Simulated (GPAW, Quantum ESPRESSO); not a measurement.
# O K-edge XANES of AlHO2 (delta-AlOOH, Pmn2_1), part 2 of 2

Do two independent programs agree on the O K edge of AlHO2 (delta-AlOOH, Pmn2_1)? The same cell and functional are run with XSpectra and with GPAW.

Quantum ESPRESSO 7.5 and GPAW 26.7.0; core-hole supercells, plane-wave PAW LDA.

So far. Step 11 (Excitation energy, O atom 3 (Quantum ESPRESSO)): The total-energy difference is 539.60 eV. With the free-atom term of -8.83 eV for this edge, the photon energy is 530.77 eV. Step 12 (The field without a hole (GPAW)): The mesh shows a gap of 5.91 eV, so the hole is first treated in a charged cell, without the excited electron.

### 13. Spectrum without a core hole, O atom 3 (GPAW)

This cheap baseline ignores the attraction of the hole: it shows the absorber's empty states as they are in the ground state. The data set with a hole of occupation 0 only carries the core orbital.

xas.py reads:

```python
import numpy as np
from ase import Atoms
from ase.parallel import parprint, paropen
from gpaw import GPAW, PW, FermiDirac, Mixer, MixerDif, setup_paths
from gpaw.test import gen
setup_paths.insert(0, '.')
gen('O', name='nch1s', xcname='LDA', corehole=(1, 0, 0), write_xml=True)
from gpaw.mpi import world
world.barrier()

atoms = Atoms('Al2O4H2',
    cell=[[2.83203, 0, 0],
     [0, 4.22417, 0],
     [0, 0, 4.71247]],
    scaled_positions=[[0.5, 0.2749, 0.5],
     [0, 0.7251, 0],
     [0.5, 0.9992, 0.853],
     [0, 0.0008, 0.353],
     [0.5, 0.4987, 0.156],
     [0, 0.5013, 0.656],
     [0.5, 0.1998, 0.9834],
     [0, 0.8002, 0.4834]],
    pbc=True)
atoms.calc = calc = GPAW(legacy_gpaw=True, mode=PW(500), xc='LDA', setups={2: 'nch1s'},
    kpts={'size': (9, 6, 5), 'gamma': True}, occupations=FermiDirac(0.02),
    charge=0, mixer=Mixer(0.1, 5, 50), maxiter=150,
    convergence={'density': 0.0001}, txt='scf.txt')
energy = atoms.get_potential_energy() + calc.get_reference_energy()
ef = calc.get_fermi_level()
out = dict(energy=energy, fermi=ef, forces=atoms.get_forces().tolist())
parprint(f'all-electron energy {energy:.4f} eV, Fermi level {ef:.4f} eV')
ev = np.array([[calc.get_eigenvalues(k, s) for k in range(len(calc.get_ibz_k_points()))] for s in range(calc.get_number_of_spins())])
out['homo'], out['lumo'], out['counts'] = ev[ev < ef].max(), ev[ev > ef].min(), sorted(set((ev < ef).sum((0, 2)).tolist()))
out['filled'] = (ev[:, 0] < ef).sum(1).tolist()

from ase.units import Ha
from gpaw.xas import dipole_matrix_elements
nb = int(calc.get_number_of_electrons() / 2) + 37
top = nb
nscf = calc.fixed_density(kpts={'size': (8, 5, 5), 'gamma': True},
    convergence={'eigenstates': 1.0}, txt='nscf.txt')
nscf.diagonalize_full_hamiltonian(nbands=nb)
cell = atoms.cell.array
ops = [cell.T @ U.T @ np.linalg.inv(cell.T) for U in nscf.wfs.kd.symmetry.op_scc]
filled = [16]  # bands filled in the ground state, by spin
E = np.arange(-25, 34, 0.1)
fwhm = np.interp(E, [4, 25], [0.9, 3.5])
Y, X, zero, highest = 0, 0, 1e9, 1e9
for spin in range(nscf.get_number_of_spins()):
    wfs = nscf.wfs
    A = dipole_matrix_elements(wfs.setups[2])
    eps = np.zeros((wfs.kd.nibzkpts, nb))
    d = np.zeros((3, A.shape[1], wfs.kd.nibzkpts, nb), complex)
    for kpt in wfs.kpt_u:
        if kpt.s == spin and 2 in kpt.P_ani:
            eps[kpt.k] = kpt.eps_n * Ha
            d[:, :, kpt.k] = (kpt.weight * wfs.nspins / 2) ** 0.5 * np.inner(A, kpt.P_ani[2])
    world.sum(eps)
    world.sum(d)
    T = np.einsum('amkn,bmkn->abkn', d, d.conj()).real
    T = sum(np.einsum('ai,ijkn,bj->abkn', R, T, R) for R in ops) / len(ops)
    empty = np.ones_like(eps, bool) & (np.arange(nb) >= filled[spin])
    zero, highest = min(zero, eps[empty].min()), min(highest, eps[:, top - 1].min())
    lines = [(eps, T, empty)] if spin == 0 else lines + [(eps, T, empty)]
for eps, T, empty in lines:
    f = np.einsum('aakn->akn', T).reshape(3, -1)
    x = eps.ravel() - zero
    w = np.interp(x, E, fwhm) / 2.35482
    g = np.exp(-0.5 * ((E[:, None] - x) / w) ** 2) / (w * (2 * np.pi) ** 0.5)
    Y = Y + (f * empty.ravel()) @ g.T
    X = X + (f * ~empty.ravel()) @ g.T
out.update(E=E.round(2).tolist(), xas=Y.tolist(), xes=X.tolist(), zero=zero, valid=highest - zero, nk=len(eps), nb=nb)
for i in range(0, len(E), 10):
    parprint(f'{E[i]:7.2f}', *(f'{v:10.3e}' for v in Y[:, i]))
import json
with paropen('out.json', 'w') as f:
    json.dump(out, f)
```

On the command line:

```
$ OMP_NUM_THREADS=1 mpirun -n 4 gpaw python xas.py
```

The O K spectrum, O atom 3, no core hole (energy from the lowest empty level; intensity scaled to a mean of 1 over the first 20 eV; polarised curves are means over the symmetry-equivalent atoms):

```tsv
E (eV)	isotropic	ε ∥ x	ε ∥ y	ε ∥ z
-2.0	0.00	0.00	0.00	0.00
-1.5	0.00	0.00	0.00	0.00
-1.0	0.00	0.00	0.00	0.00
-0.5	0.00	0.00	0.00	0.00
0.0	0.00	0.00	0.00	0.00
0.5	0.02	0.02	0.02	0.02
1.0	0.06	0.06	0.05	0.06
1.5	0.10	0.10	0.08	0.10
2.0	0.19	0.21	0.13	0.23
2.5	0.37	0.41	0.28	0.42
3.0	0.65	0.73	0.49	0.74
3.5	1.05	1.31	0.75	1.08
4.0	1.27	1.52	1.05	1.24
4.5	1.46	1.79	1.39	1.18
5.0	1.46	1.87	1.34	1.17
5.5	1.42	1.69	1.21	1.36
6.0	1.48	1.49	1.24	1.70
6.5	1.82	1.70	1.49	2.26
7.0	2.41	2.36	1.94	2.92
7.5	2.83	2.66	2.56	3.27
8.0	3.09	2.37	3.58	3.33
8.5	3.21	2.03	4.48	3.13
9.0	2.90	1.76	4.49	2.45
9.5	2.31	1.45	3.75	1.74
10.0	1.73	1.10	2.75	1.34
10.5	1.22	0.77	1.77	1.12
11.0	0.80	0.54	0.98	0.88
11.5	0.51	0.42	0.49	0.62
12.0	0.37	0.42	0.26	0.43
12.5	0.36	0.52	0.19	0.36
13.0	0.40	0.67	0.18	0.36
13.5	0.44	0.75	0.19	0.38
14.0	0.46	0.73	0.23	0.41
14.5	0.45	0.64	0.28	0.45
15.0	0.45	0.53	0.34	0.48
15.5	0.45	0.45	0.41	0.50
16.0	0.46	0.40	0.47	0.50
16.5	0.47	0.38	0.52	0.50
17.0	0.47	0.38	0.55	0.49
17.5	0.48	0.39	0.57	0.49
18.0	0.49	0.41	0.57	0.49
18.5	0.49	0.42	0.57	0.48
19.0	0.50	0.45	0.56	0.49
19.5	0.50	0.47	0.54	0.50
20.0	0.52	0.51	0.54	0.51
20.5	0.54	0.54	0.54	0.54
21.0	0.57	0.58	0.56	0.55
21.5	0.59	0.62	0.59	0.57
22.0	0.61	0.65	0.61	0.57
22.5	0.62	0.67	0.62	0.56
23.0	0.60	0.66	0.60	0.54
23.5	0.57	0.64	0.56	0.50
24.0	0.53	0.60	0.51	0.47
24.5	0.49	0.56	0.46	0.43
25.0	0.45	0.54	0.42	0.41
25.5	0.44	0.52	0.39	0.40
26.0	0.43	0.52	0.37	0.40
26.5	0.43	0.53	0.36	0.40
27.0	0.43	0.54	0.36	0.41
27.5	0.44	0.54	0.35	0.41
28.0	0.44	0.55	0.35	0.42
28.5	0.45	0.56	0.36	0.43
29.0	0.46	0.58	0.36	0.44
```

Main maxima below 24 eV (height): 8.4 eV (3.22) and 22.4 eV (0.62). 

The same matrix elements for filled bands give the O K emission of O atom 3 (ground-state approximation; energy from the lowest empty level, largest value 1):

```tsv
E (eV)	emission
-24.00	0.01
-23.25	0.01
-22.50	0.00
-21.75	0.00
-21.00	0.00
-20.25	0.00
-19.50	0.00
-18.75	0.00
-18.00	0.00
-17.25	0.00
-16.50	0.00
-15.75	0.00
-15.00	0.00
-14.25	0.00
-13.50	0.07
-12.75	0.42
-12.00	0.57
-11.25	0.48
-10.50	0.34
-9.75	0.47
-9.00	0.63
-8.25	0.87
-7.50	0.99
-6.75	0.71
-6.00	0.19
-5.25	0.01
-4.50	0.00
-3.75	0.00
-3.00	0.00
-2.25	0.00
-1.50	0.00
-0.75	0.00
0.00	0.00
0.75	0.00
1.50	0.00
2.25	0.00
3.00	0.00
```

Emission maxima: -12.2 eV (0.59) and -7.6 eV (1.00).

### 14. Reference energy of the supercell (GPAW)

Total energies of two programs can't be mixed, so the cell and mesh of GPAW's hole run get a reference energy of their own.

scf.py reads:

```python
import numpy as np
from ase import Atoms
from ase.parallel import parprint, paropen
from gpaw import GPAW, PW, FermiDirac, Mixer, MixerDif, setup_paths
from gpaw.test import gen
setup_paths.insert(0, '.')
gen('O', name='nch1s', xcname='LDA', corehole=(1, 0, 0), write_xml=True)
from gpaw.mpi import world
world.barrier()

atoms = Atoms('Al4O8H4',
    cell=[[-2.83203, 4.22417, 0],
     [-2.83203, -4.22417, 0],
     [2.83203, 0, 4.71247]],
    scaled_positions=[[0.13745, 0.86255, 0.5],
     [0.63745, 0.36255, 0.5],
     [0.36255, 0.63745, 0],
     [0.86255, 0.13745, 0],
     [0.6761, 0.6769, 0.853],
     [0.1761, 0.1769, 0.853],
     [0.1769, 0.1761, 0.353],
     [0.6769, 0.6761, 0.353],
     [0.07735, 0.57865, 0.156],
     [0.57735, 0.07865, 0.156],
     [0.57865, 0.07735, 0.656],
     [0.07865, 0.57735, 0.656],
     [0.3416, 0.1418, 0.9834],
     [0.8416, 0.6418, 0.9834],
     [0.6418, 0.8416, 0.4834],
     [0.1418, 0.3416, 0.4834]],
    pbc=True)
atoms.calc = calc = GPAW(legacy_gpaw=True, mode=PW(500), xc='LDA', setups={4: 'nch1s'},
    kpts={'size': (4, 4, 4), 'gamma': True}, occupations=FermiDirac(0.02),
    charge=0, mixer=Mixer(0.1, 5, 50), maxiter=150,
    convergence={'density': 0.0001}, txt='scf.txt')
energy = atoms.get_potential_energy() + calc.get_reference_energy()
ef = calc.get_fermi_level()
out = dict(energy=energy, fermi=ef, forces=atoms.get_forces().tolist())
parprint(f'all-electron energy {energy:.4f} eV, Fermi level {ef:.4f} eV')
ev = np.array([[calc.get_eigenvalues(k, s) for k in range(len(calc.get_ibz_k_points()))] for s in range(calc.get_number_of_spins())])
out['homo'], out['lumo'], out['counts'] = ev[ev < ef].max(), ev[ev > ef].min(), sorted(set((ev < ef).sum((0, 2)).tolist()))
out['filled'] = (ev[:, 0] < ef).sum(1).tolist()
import json
with paropen('out.json', 'w') as f:
    json.dump(out, f)
```

On the command line:

```
$ OMP_NUM_THREADS=1 mpirun -n 4 gpaw python scf.py
```

Reference energy: -42698.933 eV with the cores included.

### 15. Spectrum with FCH, O atom 3 (GPAW)

The holes are 5.1 Å apart. The excited electron is left out and a uniform background balances the charge. After the field has converged, empty bands are computed with the density fixed and the dipole matrix elements are summed.

xas.py reads:

```python
import numpy as np
from ase import Atoms
from ase.parallel import parprint, paropen
from gpaw import GPAW, PW, FermiDirac, Mixer, MixerDif, setup_paths
from gpaw.test import gen
setup_paths.insert(0, '.')
gen('O', name='fch1s', xcname='LDA', corehole=(1, 0, 1), write_xml=True)
from gpaw.mpi import world
world.barrier()

atoms = Atoms('Al4O8H4',
    cell=[[-2.83203, 4.22417, 0],
     [-2.83203, -4.22417, 0],
     [2.83203, 0, 4.71247]],
    scaled_positions=[[0.13745, 0.86255, 0.5],
     [0.63745, 0.36255, 0.5],
     [0.36255, 0.63745, 0],
     [0.86255, 0.13745, 0],
     [0.6761, 0.6769, 0.853],
     [0.1761, 0.1769, 0.853],
     [0.1769, 0.1761, 0.353],
     [0.6769, 0.6761, 0.353],
     [0.07735, 0.57865, 0.156],
     [0.57735, 0.07865, 0.156],
     [0.57865, 0.07735, 0.656],
     [0.07865, 0.57735, 0.656],
     [0.3416, 0.1418, 0.9834],
     [0.8416, 0.6418, 0.9834],
     [0.6418, 0.8416, 0.4834],
     [0.1418, 0.3416, 0.4834]],
    pbc=True)
atoms.calc = calc = GPAW(legacy_gpaw=True, mode=PW(500), xc='LDA', setups={4: 'fch1s'},
    kpts={'size': (4, 4, 4), 'gamma': True}, occupations=FermiDirac(0.02),
    charge=0, mixer=Mixer(0.1, 5, 50), maxiter=150,
    convergence={'density': 0.0001}, txt='scf.txt')
energy = atoms.get_potential_energy() + calc.get_reference_energy()
ef = calc.get_fermi_level()
out = dict(energy=energy, fermi=ef, forces=atoms.get_forces().tolist())
parprint(f'all-electron energy {energy:.4f} eV, Fermi level {ef:.4f} eV')
ev = np.array([[calc.get_eigenvalues(k, s) for k in range(len(calc.get_ibz_k_points()))] for s in range(calc.get_number_of_spins())])
out['homo'], out['lumo'], out['counts'] = ev[ev < ef].max(), ev[ev > ef].min(), sorted(set((ev < ef).sum((0, 2)).tolist()))
out['filled'] = (ev[:, 0] < ef).sum(1).tolist()

from ase.units import Ha
from gpaw.xas import dipole_matrix_elements
nb = int(calc.get_number_of_electrons() / 2) + 70
top, nb = nb, nb + 8 + nb // 12
nscf = calc.fixed_density(kpts={'size': (5, 5, 5), 'gamma': True}, nbands=nb,
    convergence={'bands': top, 'eigenstates': 1e-5}, maxiter=60, txt='nscf.txt')
cell = atoms.cell.array
ops = [cell.T @ U.T @ np.linalg.inv(cell.T) for U in nscf.wfs.kd.symmetry.op_scc]
filled = [32]  # bands filled in the ground state, by spin
E = np.arange(-6, 34, 0.1)
fwhm = np.interp(E, [4, 25], [0.9, 3.5])
Y, X, zero, highest = 0, 0, 1e9, 1e9
for spin in range(nscf.get_number_of_spins()):
    wfs = nscf.wfs
    A = dipole_matrix_elements(wfs.setups[4])
    eps = np.zeros((wfs.kd.nibzkpts, nb))
    d = np.zeros((3, A.shape[1], wfs.kd.nibzkpts, nb), complex)
    for kpt in wfs.kpt_u:
        if kpt.s == spin and 4 in kpt.P_ani:
            eps[kpt.k] = kpt.eps_n * Ha
            d[:, :, kpt.k] = (kpt.weight * wfs.nspins / 2) ** 0.5 * np.inner(A, kpt.P_ani[4])
    world.sum(eps)
    world.sum(d)
    T = np.einsum('amkn,bmkn->abkn', d, d.conj()).real
    T = sum(np.einsum('ai,ijkn,bj->abkn', R, T, R) for R in ops) / len(ops)
    empty = np.ones_like(eps, bool) & (np.arange(nb) >= filled[spin])
    zero, highest = min(zero, eps[empty].min()), min(highest, eps[:, top - 1].min())
    lines = [(eps, T, empty)] if spin == 0 else lines + [(eps, T, empty)]
for eps, T, empty in lines:
    f = np.einsum('aakn->akn', T).reshape(3, -1)
    x = eps.ravel() - zero
    w = np.interp(x, E, fwhm) / 2.35482
    g = np.exp(-0.5 * ((E[:, None] - x) / w) ** 2) / (w * (2 * np.pi) ** 0.5)
    Y = Y + (f * empty.ravel()) @ g.T
    X = X + (f * ~empty.ravel()) @ g.T
out.update(E=E.round(2).tolist(), xas=Y.tolist(), xes=X.tolist(), zero=zero, valid=highest - zero, nk=len(eps), nb=nb)
for i in range(0, len(E), 10):
    parprint(f'{E[i]:7.2f}', *(f'{v:10.3e}' for v in Y[:, i]))
import json
with paropen('out.json', 'w') as f:
    json.dump(out, f)
```

On the command line:

```
$ OMP_NUM_THREADS=1 mpirun -n 4 gpaw python xas.py
```

The O K spectrum, O atom 3, full core hole (charged cell) (energy from the lowest empty level; intensity scaled to a mean of 1 over the first 20 eV; polarised curves are means over the symmetry-equivalent atoms):

```tsv
E (eV)	isotropic	ε ∥ x	ε ∥ y	ε ∥ z
-2.0	0.00	0.00	0.00	0.00
-1.5	0.00	0.00	0.00	0.00
-1.0	0.00	0.00	0.00	0.00
-0.5	0.00	0.00	0.00	0.00
0.0	0.01	0.01	0.01	0.01
0.5	0.04	0.04	0.04	0.05
1.0	0.10	0.10	0.08	0.12
1.5	0.24	0.25	0.17	0.30
2.0	0.38	0.35	0.30	0.49
2.5	0.73	0.62	0.57	0.99
3.0	1.87	1.80	1.58	2.24
3.5	3.32	3.32	3.30	3.35
4.0	4.19	3.75	5.22	3.61
4.5	3.27	2.67	4.54	2.58
5.0	2.00	1.65	2.34	2.02
5.5	1.74	1.39	1.70	2.13
6.0	1.93	1.34	2.13	2.33
6.5	2.33	1.57	2.85	2.57
7.0	2.67	2.12	3.17	2.71
7.5	2.48	2.21	2.91	2.33
8.0	1.84	1.58	2.37	1.56
8.5	1.28	0.99	1.80	1.04
9.0	0.93	0.74	1.27	0.77
9.5	0.69	0.64	0.86	0.58
10.0	0.55	0.55	0.62	0.48
10.5	0.46	0.46	0.47	0.47
11.0	0.38	0.37	0.34	0.44
11.5	0.30	0.30	0.22	0.38
12.0	0.23	0.27	0.14	0.30
12.5	0.21	0.30	0.09	0.23
13.0	0.23	0.39	0.09	0.21
13.5	0.28	0.50	0.10	0.23
14.0	0.32	0.56	0.13	0.27
14.5	0.34	0.55	0.17	0.31
15.0	0.36	0.49	0.22	0.35
15.5	0.37	0.43	0.29	0.39
16.0	0.38	0.38	0.36	0.41
16.5	0.40	0.36	0.42	0.42
17.0	0.42	0.35	0.47	0.43
17.5	0.43	0.36	0.50	0.44
18.0	0.45	0.38	0.52	0.45
18.5	0.47	0.41	0.53	0.45
19.0	0.48	0.45	0.53	0.46
19.5	0.50	0.50	0.53	0.47
20.0	0.51	0.54	0.52	0.48
20.5	0.53	0.57	0.52	0.51
21.0	0.56	0.61	0.53	0.53
21.5	0.58	0.64	0.55	0.55
22.0	0.59	0.67	0.56	0.56
22.5	0.60	0.68	0.56	0.56
23.0	0.59	0.69	0.55	0.54
23.5	0.57	0.67	0.53	0.51
24.0	0.54	0.65	0.49	0.49
24.5	0.51	0.62	0.45	0.46
25.0	0.49	0.60	0.41	0.45
25.5	0.48	0.59	0.39	0.45
26.0	0.48	0.59	0.38	0.46
26.5	0.48	0.60	0.38	0.47
27.0	0.50	0.61	0.39	0.49
27.5	0.51	0.62	0.40	0.51
28.0	0.52	0.63	0.41	0.52
```

Main maxima below 24 eV (height): 4.0 eV (4.19), 7.1 eV (2.69) and 22.5 eV (0.60). 

The hole costs E(hole) − E(ground) = 527.79 eV, and the lowest empty level of the hole cell on the spectrum's mesh lies at 10.47 eV, which puts the zero at 538.25 eV. With the free-atom term of -8.83 eV for this edge, the photon energy is 529.42 eV.

### 16. Excitation energy, O atom 3 (GPAW)

Changed against the first core-hole run: core hole to XCH, with the smearing that suits a partly filled band.

Changes to scf.py since step 14:

```diff
@@ -6,3 +6,3 @@
 setup_paths.insert(0, '.')
-gen('O', name='nch1s', xcname='LDA', corehole=(1, 0, 0), write_xml=True)
+gen('O', name='fch1s', xcname='LDA', corehole=(1, 0, 1), write_xml=True)
 from gpaw.mpi import world
@@ -31,5 +31,5 @@
     pbc=True)
-atoms.calc = calc = GPAW(legacy_gpaw=True, mode=PW(500), xc='LDA', setups={4: 'nch1s'},
-    kpts={'size': (4, 4, 4), 'gamma': True}, occupations=FermiDirac(0.02),
-    charge=0, mixer=Mixer(0.1, 5, 50), maxiter=150,
+atoms.calc = calc = GPAW(legacy_gpaw=True, mode=PW(500), xc='LDA', setups={4: 'fch1s'},
+    kpts={'size': (4, 4, 4), 'gamma': True}, occupations=FermiDirac(0.04),
+    charge=-1, mixer=Mixer(0.1, 5, 50), maxiter=150,
     convergence={'density': 0.0001}, txt='scf.txt')
```

On the command line:

```
$ OMP_NUM_THREADS=1 mpirun -n 4 gpaw python scf.py
```

The total-energy difference is 539.79 eV. With the free-atom term of -8.83 eV for this edge, the photon energy is 530.96 eV.

### 17. The two programs side by side

The line shapes differ (Lorentzian half width 0.4 eV up to 4 eV, rising linearly to 1.75 eV at 25 eV (not a setting of the program: the run's 0.4 eV curve was folded afterwards with a further Lorentzian above 4 eV), against Gaussian full width 0.9 eV up to 4 eV, rising linearly to 3.5 eV at 25 eV), so both get a further Gaussian of 1.5 eV full width before they are compared; the Lorentzian tails remain.

```tsv
E (eV)	XSpectra	GPAW
-2.00	0.07	0.00
-1.25	0.09	0.00
-0.50	0.12	0.01
0.25	0.19	0.04
1.00	0.35	0.15
1.75	0.67	0.42
2.50	1.34	1.16
3.25	2.35	2.46
4.00	2.94	3.24
4.75	2.60	2.73
5.50	2.13	2.11
6.25	2.07	2.17
7.00	2.07	2.35
7.75	1.78	2.04
8.50	1.31	1.40
9.25	0.93	0.89
10.00	0.69	0.60
10.75	0.53	0.43
11.50	0.43	0.32
12.25	0.36	0.25
13.00	0.35	0.25
13.75	0.36	0.29
14.50	0.37	0.33
15.25	0.38	0.36
16.00	0.40	0.38
16.75	0.41	0.41
17.50	0.42	0.43
18.25	0.44	0.46
19.00	0.45	0.48
19.75	0.46	0.51
20.50	0.47	0.54
21.25	0.48	0.57
22.00	0.49	0.59
22.75	0.48	0.59
23.50	0.46	0.56
24.25	0.43	0.53
25.00	0.41	0.50
25.75	0.41	0.48
26.50	0.41	0.49
27.25	0.42	0.50
28.00	0.43	0.51
```

```tsv
	XSpectra	GPAW
k mesh of the spectrum	5×5×5	5×5×5
cutoff (eV)	680	500
highest intensity below 16 eV after the common broadening, eV (height)	4.1 (2.95)	4.0 (3.24)
zero, corrected photon energy (eV)	529.2	529.4
core time, hole field and spectrum	14 min	-
```

### 18. What the core hole does

XSpectra's curves. Both curves are counted from their own zero, so only the shift of weight within the empty states shows.

```tsv
E (eV)	no hole	FCH
-2.0	0.03	0.05
-1.0	0.05	0.07
0.0	0.07	0.12
1.0	0.15	0.27
2.0	0.31	0.65
3.0	0.71	1.91
4.0	1.20	3.53
5.0	1.44	2.09
6.0	1.54	1.95
7.0	2.39	2.55
8.0	2.79	1.67
9.0	2.64	1.00
10.0	1.72	0.64
11.0	0.89	0.47
12.0	0.42	0.28
13.0	0.50	0.27
14.0	0.51	0.38
15.0	0.48	0.35
16.0	0.50	0.39
17.0	0.46	0.41
18.0	0.53	0.47
19.0	0.46	0.45
20.0	0.52	0.52
21.0	0.51	0.50
22.0	0.70	0.58
23.0	0.60	0.61
24.0	0.42	0.42
25.0	0.38	0.38
26.0	0.41	0.40
27.0	0.41	0.44
28.0	0.39	0.45
29.0	0.37	0.41
30.0	0.44	0.50
31.0	0.54	0.61
32.0	0.55	0.57
```

With each curve scaled to its own mean, the area from −2 to 6 eV with the hole is 9.6 against 4.7, and the centre of weight from −1 to 20 eV moves by -1.6 eV: the hole pulls the absorber's empty states down.

### 19. Results

- absorber and edge: O K, atom 3 of the ground-state input (counted from 1)
- surroundings: 1 H at 1.05 Å, 2 Al at 1.96 Å and 1 Al at 2.03 Å (distorted tetrahedral, site symmetry m)
- highest intensity below 16 eV (XSpectra, narrow line): 4.1 eV above the zero, height 3.55
- photon energy of the zero, with the added terms: 529.2 eV (raw 538.1 eV; LDA puts this hole about 4 eV below PBE, itself good to a few eV)

In words: The two programs agree closely: 11 % r.m.s. remains over the first 14 eV after a relative shift of 0.0 eV, and their photon-energy zeros differ by 0.2 eV. What differs may come from the PAW partial waves, meshes, cutoffs and line shapes. In XSpectra the O K edge of atom 3, with 1 H at 1.05 Å, 2 Al at 1.96 Å and 1 Al at 2.03 Å (distorted tetrahedral, site symmetry m), has its highest intensity of the first 16 eV at 4.1 eV above the zero, near 533 eV in photon energy (LDA puts this hole about 4 eV below PBE, itself good to a few eV), 3.5 times the mean level of the first 20 eV (Lorentzian half width 0.4 eV). In XSpectra: With each curve scaled to its own mean, the area from −2 to 6 eV with the hole is 9.6 against 4.7, and the centre of weight from −1 to 20 eV moves by -1.6 eV: the hole pulls the absorber's empty states down. In GPAW: With each curve scaled to its own mean, the area from −2 to 6 eV with the hole is 9.4 against 4.4, and the centre of weight from −1 to 20 eV moves by -1.6 eV: the hole pulls the absorber's empty states down. In XSpectra the neutral-cell energy lies +1.5 eV from the charged-cell zero, a gap made of the charged-cell error and of where the added electron settles. In GPAW the neutral-cell energy lies +1.5 eV from the charged-cell zero, a gap made of the charged-cell error and of where the added electron settles. In XSpectra, at the O K edge of atom 3 polarisation matters most near 4.3 eV, where the curves differ by 1.7 on this scale. The crystal has 2 inequivalent O sites and not all are shown here, while a measurement adds them all. The holes are only 5.1 Å apart, so the shape is probably not converged with cell size; no larger cell was run here. The structure is a published determination, not relaxed.

[Logs are printed without paths, hosts, clocks, repeated set-up lines and the standing remarks that a program may print on its own settings, such as how far it seeks lower states.]

[Hosts, paths, dates, database ids (printed as entryN), source tags and the programs' standing remarks are cut or masked in the printed files.]

[Lists of maxima count a maximum above −3 eV only where it reaches 4 % of the highest in the window and stands out from its surroundings by 2 % of it (1.5 % where it reaches 55 %); shoulders and weaker maxima are passed over, and of the rest the first, up to two pre-edge ones and the few strongest are named.]
